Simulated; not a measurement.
# The antisite Ta_Li in LiTaF6 (R-3) at charge +4, part 2 of 2

Aim: the structure, spin and electronic states of Ta_Li in LiTaF6 (R-3) with charge +4. The model is a cell of 64 host atoms with 1 Li taken out and 1 Ta put in.

Plane-wave PAW DFT, PBEsol; relaxation and single points of a defect supercell at fixed charge in a uniform background.

So far: The structure; Relaxing the atoms, PBEsol.

### Step 3. Single point

Level of this step: plane-wave PAW DFT, PBEsol; single point of a charged defect supercell on the structure relaxed with PBEsol.

Defect states can disperse in a cell of this size, so the energy is taken again at a 2×2×2 shifted mesh, on the relaxed structure. This run also reports how far each state near the gap is spread, and the spin density at the nuclei.

The sampling is now a 2×2×2 shifted mesh.

File qp4_M2.point/input.yaml:

```yaml
crystal:
  checkpoint: "../qp4_M2.relax_smeared.run"
  host: checkpoint
total_charge: 4
basis:
  ecutwfc: 420
  xc_grid: 2
hamiltonian:
  xc: pbesol
kpoints:
  mp_grid: { grid: [2, 2, 2], shift: [0.5, 0.5, 0.5] }
magnetization:
  spin_polarized: true
  initial_magnetization: 2
  spin_locking: { lock_magnetization: hard }
scf:
  occupations: { method: fermi_dirac, width: 0.01 }
  max_iter: 60
output:
  forces: true
  eigenvalues: true
  charged_corrections:
    epsilon: 2.05
    static_epsilon: 6.02
    defect_position: [0.25, 0.75, 0.75]
  eigenstates: { localisation: true }
  populations: true
  efg: {}
checkpoint:
  read: "../qp4_M2.relax_smeared.run"
  write: "../qp4_M2.point.run"
  compress: false
  write_wavefunctions: false
  write_every: 100000
```

Run with:

```bash
> dft run input.yaml --threads 4 --pin off --max-ram 7536MiB --backend cpu --events-out ev --progress --plain --runs-dir out
```

Numbers of over 12 decimals in the logs are rounded to 6 here.

What it wrote:

```text
[...]
crystal.checkpoint: the structure is that of <dir>, a `relax` run, at its step 17: its result, under pbesol at a charge of 4 e; 64 atoms read, 0 with a starting moment; crystal.structure_sha256 for this input is
Ta: output.efg is read without spin–orbit coupling, which moves field gradients at and beside such atoms by some per cent and up to a factor of two; PAW files take it under magnetization.noncollinear and magnetization.spin_orbit
[...]
Crystal: 64 atoms, lattice volume = 974.976 Å³
Basis set: ecut = 420 eV, 19063 PW (Γ), exchange–correlation on 150×150×150 points (8 copies of the dense FFT grid, shifted against one another)
Bands: 300, of which v1, the nominal top of the filled ones, is band 235 counted from 1 (234 counted from 0)
Symmetry: 1 space group operations
[...]
k-points: 4 of 8 (time reversal used)
[...]
Stability of the state it starts from, as read at its close in the collinear treatment: not read negative (Ritz values of 1 − χ₀K, real part plus size of imaginary part, from 0.52 to 0.79, by its mixing steps under no symmetry); [...]
Starting moments: Σ|m| = 2 μB on 64 of 64 sites; this step starts from the density that it was given
[...]
iter 1 solved again at ethr=9.53e-7 eV; its pass at ethr=3.10e-3 eV (dr2=4.48e-3 eV) is discarded
[...]
SCF iter   2: F=—  HF=-128182.110185 eV  |F-HF|=—  |Δ(HF+E_count)|=   1.24e-3  Δρ=1.15e-3 (↑2.41e-4 ↓1.15e-3)  dr2=1.60e-2  dr2_m=2.20e-3  M=2.000 μB ∫|m|=2.185 μB  β_m=0.19  ethr=9.53e-7  ⟨swp⟩=2.0  Hψ=4184  notcnv=0  recentre
spin=Collinear: Resta preconditioning applied to the charge; magnetization (m = ρ↑ − ρ↓) channel mixes plain (no charge-response kernel on spin).
SCF iter   3: F=—  HF=-128182.108629 eV  |F-HF|=—  |Δ(HF+E_count)|=   1.56e-3  Δρ=2.83e-4 (↑7.15e-5 ↓2.83e-4)  dr2=2.00e-4  dr2_m=2.04e-4  M=2.000 μB ∫|m|=2.182 μB  β_m=0.47  ethr=9.53e-7  ⟨swp⟩=2.0  Hψ=3579  notcnv=0
[...]
SCF iter  12: F=-128182.110011 eV  HF=-128182.110011 eV  |F-HF|=1.43e-9  |Δ(HF+E_count)|=   2.23e-9  Δρ=4.28e-7 (↑2.01e-7 ↓4.28e-7)  dr2=2.21e-9  dr2_m=3.99e-10  M=2.000 μB ∫|m|=2.182 μB  ethr=1.09e-12  ⟨swp⟩=2.5  Hψ=4292  notcnv=0
SCF 1 converged in 12 iterations: F = -128182.110011 eV  dr2 = 2.21e-9
[...]
SCF converged after 12 iterations
[...]
Magnetization: 2.0000 μB (236.0000 up, 234.0000 down)
Absolute magnetization: 2.1883 μB (∫|ρ↑−ρ↓|, with the PAW one-centre terms)
[...]
Per-site moments (μB) at R_I (Å): [(-0.000193829, 0.835261), (0.00703287, 0.767932), (0.00506542, 0.777032), [... 61 left out ...]
Free energy (F): -128182.110011 eV
[...]
Internal energy: -128182.102228 eV  (E = F + TS)
E sigma→0 (E₀):  -128182.106119 eV
Entropy (-TS):   -0.007783 eV (-0.122 meV/atom)
Fermi energy:    1.867791 (↑ 4.312475, ↓ -0.455282) eV
[...]
--- Forces (eV/Å), atoms counted from 1 ---
  atom   1  Li     0.00011552    -0.00011559    -0.00032132
  atom   2  Ta     0.01450858     0.01046096    -0.01123879
  [... 22 atoms left out ...]
  atom  25  Ta     0.00176006    -0.00026607    -0.01188663
  [... 1 atom left out ...]
  atom  27  F      0.00906756    -0.00217275     0.01142898
  atom  28  F     -0.01425273    -0.00671242     0.02021870
  atom  29  F     -0.00362664     0.02172430     0.01819923
  atom  30  F     -0.00845947     0.00244367    -0.01077902
  atom  31  F      0.01095910     0.00510333    -0.01355424
  atom  32  F      0.00089185    -0.01524880    -0.01242527
  [... 17 atoms left out ...]
  atom  50  Ta    -0.01987874     0.01313014    -0.00761725
  [... 7 atoms left out ...]
  atom  58  Ta    -0.00869523    -0.00963971     0.00987958
  [... 6 atoms left out ...]
  max |Σ_I F_I| component: 1.72e-6 eV/Å
--- PAW observables at the nuclei: V_zz in 10²¹ V/m², potentials from the cell's mean, atoms counted from 1 ---
  [... 2 lines on atoms farther from the defect left out ...]
  atom   2  Ta V_zz =   +31.932577   η = 0.0575   by run symmetry: allowed
            electrostatic potential = -14478.303529 V   contact ρ = 8144214.333317 e/Å³   contact ρ_s (e/Å³): all electrons -0.222067, valence -0.214557
  [... 44 lines on atoms farther from the defect left out ...]
  atom  25  Ta V_zz =   +15.596342   η = 0.0062   by run symmetry: allowed
[...]
atom  27  F  V_zz =   +11.357403   η = 0.2910   by run symmetry: allowed
[...]
atom  28  F  V_zz =   +11.360587   η = 0.2999   by run symmetry: allowed
[...]
atom  29  F  V_zz =    +9.049623   η = 0.0237   by run symmetry: allowed
[...]
atom  30  F  V_zz =   +11.360674   η = 0.2906   by run symmetry: allowed
[...]
atom  31  F  V_zz =   +11.363749   η = 0.2988   by run symmetry: allowed
[...]
atom  32  F  V_zz =    +9.077326   η = 0.0236   by run symmetry: allowed
[...]
atom  50  Ta V_zz =   +31.907306   η = 0.0533   by run symmetry: allowed
[...]
atom  58  Ta V_zz =   +31.934421   η = 0.0566   by run symmetry: allowed
[...]
--- Charged-cell corrections in eV (Makov–Payne, q = +4.000 e, ε = 2.050 of the electrons, 6.020 with the ions) ---
[...]
E_corr1          = +16.368023  (monopole, q²α_M/2εL)
  F Makov-Payne    = n/a  (the rows are of the electrons' constant alone; dft place-levels tells what screens the charge)
[...]
--- Band table (eV; the first three rows and the last of 8) ---
[...]
[... further k-points left out ...]
--- Löwdin populations: 64 sites ---
  site symbol       q [e]    m [muB]
     0     Li      2.2297    -0.0004
     1     Ta     10.8752     0.0188
  [... 22 atoms left out ...]
    24     Ta     11.0815     0.8105
  [... 1 atom left out ...]
    26      F      7.3891     0.0174
    27      F      7.3891     0.0175
    28      F      7.3655    -0.0090
    29      F      7.3893     0.0173
    30      F      7.3893     0.0174
    31      F      7.3659    -0.0090
  [... 17 atoms left out ...]
    49     Ta     10.8754     0.0186
  [... 7 atoms left out ...]
    57     Ta     10.8752     0.0188
  [... 6 atoms left out ...]
  spilling = 0.003683 (of n_electrons = 470.000000)
```

The job ended after 3.2 min (4 threads of Arm Neoverse V2, shared host; peak memory 5.5 GiB).

Reading the cycles: dr2 is the Hartree energy of the density residual (eV), the measure of convergence; HF is the Harris–Foulkes estimate of the energy, which meets the free energy F at convergence.

Under PBEsol at a 2×2×2 shifted mesh the largest force component on this structure is 0.02 eV/Å.

States next to the filling edge at the first k-point, on the run's own zero (eigenstates.tsv). The participation number counts the atoms that a state is spread over, of 64; bands count from 0.

```csv
spin,band,energy (eV),occupation,participation,largest share on,share
down,227,-0.791,1.00,20.8,F20,0.06
down,228,-0.721,1.00,24.9,F46,0.05
down,229,-0.581,1.00,9.9,F24,0.11
down,230,-0.578,1.00,10.5,F63,0.11
down,231,-0.567,1.00,9.6,F7,0.12
down,232,-0.463,0.68,13.2,F11,0.09
down,233,-0.441,0.19,20.7,F24,0.08
down,234,-0.438,0.15,21.5,F48,0.08
down,235,4.768,0.00,3.5,Ta25,0.52
down,236,4.774,0.00,3.6,Ta25,0.51
down,237,5.113,0.00,6.1,Ta25,0.37
up,230,-0.708,1.00,16.9,F48,0.09
up,231,-0.651,1.00,9.5,F7,0.11
up,232,-0.557,1.00,23.2,F24,0.07
up,233,-0.553,1.00,23.9,F48,0.07
up,234,-0.532,1.00,14.2,F7,0.09
up,235,4.178,1.00,2.7,Ta25,0.59
up,236,4.438,0.00,2.9,Ta25,0.57
up,237,4.445,0.00,2.9,Ta25,0.57
up,238,5.553,0.00,6.1,Ta18,0.27
up,239,5.555,0.00,6.3,Ta18,0.27
up,240,5.595,0.00,11.9,Ta2,0.15
```

Valence electrons by atom (Löwdin), nearest atoms first, with the excess over far atoms of the same element, which can also hold differences between inequivalent host sites (the log counts sites from 0):

```csv
atom,distance from the centre (Å),electrons,excess
Ta25,0.00,11.082,0.220
F32,1.93,7.366,-0.020
F29,1.93,7.365,-0.020
F27,2.00,7.389,0.003
F31,2.00,7.389,0.003
F28,2.00,7.389,0.003
F30,2.01,7.389,0.003
Ta50,4.06,10.875,0.014
```

The largest moments in the atoms' spheres: Ta25 0.35, F24 0.07, F48 0.07, F21 0.07, F45 0.07, F7 0.05 μB.

Contact couplings A = (2/3) μ0 ge μB gN μN ρs / (2S h), for each element's most abundant magnetic isotope:

```csv
atom,isotope,distance from the centre (Å),contact spin density (e/Å³),A (MHz)
Ta25,181Ta,0.00,-4.69,-188.5
Ta34,181Ta,6.81,-0.335,-13.5
Ta26,181Ta,6.81,-0.335,-13.5
F31,19F,2.00,-0.0338,-10.5
F27,19F,2.00,-0.0338,-10.5
F30,19F,2.01,-0.0337,-10.5
F28,19F,2.00,-0.0337,-10.5
Ta58,181Ta,4.06,-0.222,-8.9
Ta2,181Ta,4.06,-0.222,-8.9
Ta10,181Ta,4.07,-0.219,-8.8
```

### Step 4. What came out

- charge: +4
- total moment: 2.00 μB, locked in the input
- energy over the lowest state of this charge, uncorrected: 4.18 eV
- energy gained in the first finished relaxation of this state as set up: 5.12 eV, from the randomly displaced start
- largest displacement from the ideal sites: 0.37 Å
- neighbours of Ta25: F 1.93, F 1.93, F 2.00, F 2.00, F 2.00, F 2.00 Å
- move of Ta25 off its site: 0.00 Å
- states at the filling edge: filled in part
- largest moment in an atom's sphere: 0.35 μB on Ta25

**Reading.** At charge +4 the cell relaxes by 5.12 eV from its start (a figure that depends in part on that start) in its first finished relaxation; after the last one (PBEsol) atoms stand up to 0.37 Å from the ideal sites. Another run of this charge, with another spin or start, lies 4.18 eV lower under PBEsol at a 2×2×2 shifted mesh, so this is not the ground state. The energy fell by 5.122 eV from the randomly displaced start; against the sites as typed, F40 ends farthest off, by 0.37 Å, once the mean shift is taken out. Under PBEsol at a 2×2×2 shifted mesh, some levels at the filling edge are filled in part, under a smearing of 0.01 eV. Fixed occupations did not converge here, and a width of 0.01 eV did. What this leaves open: PBEsol makes the gap too small and tends to spread out bound carriers; spin–orbit coupling, which can matter with heavy atoms, is left out.

[Logs are printed without paths, hosts, clocks, repeated set-up lines and the standing remarks that a program may print on its own settings, such as how far it seeks lower states.]

[Hosts, paths, dates, database ids (printed as entryN), source tags and the programs' standing remarks are cut or masked in the printed files.]

[A defect's name tells the site on which it was built; relaxed atoms can leave that site.]

[For some hosts the program warned that the k-mesh of the response run may be too coarse for force constants and the static dielectric constant; such warnings are not shown here.]
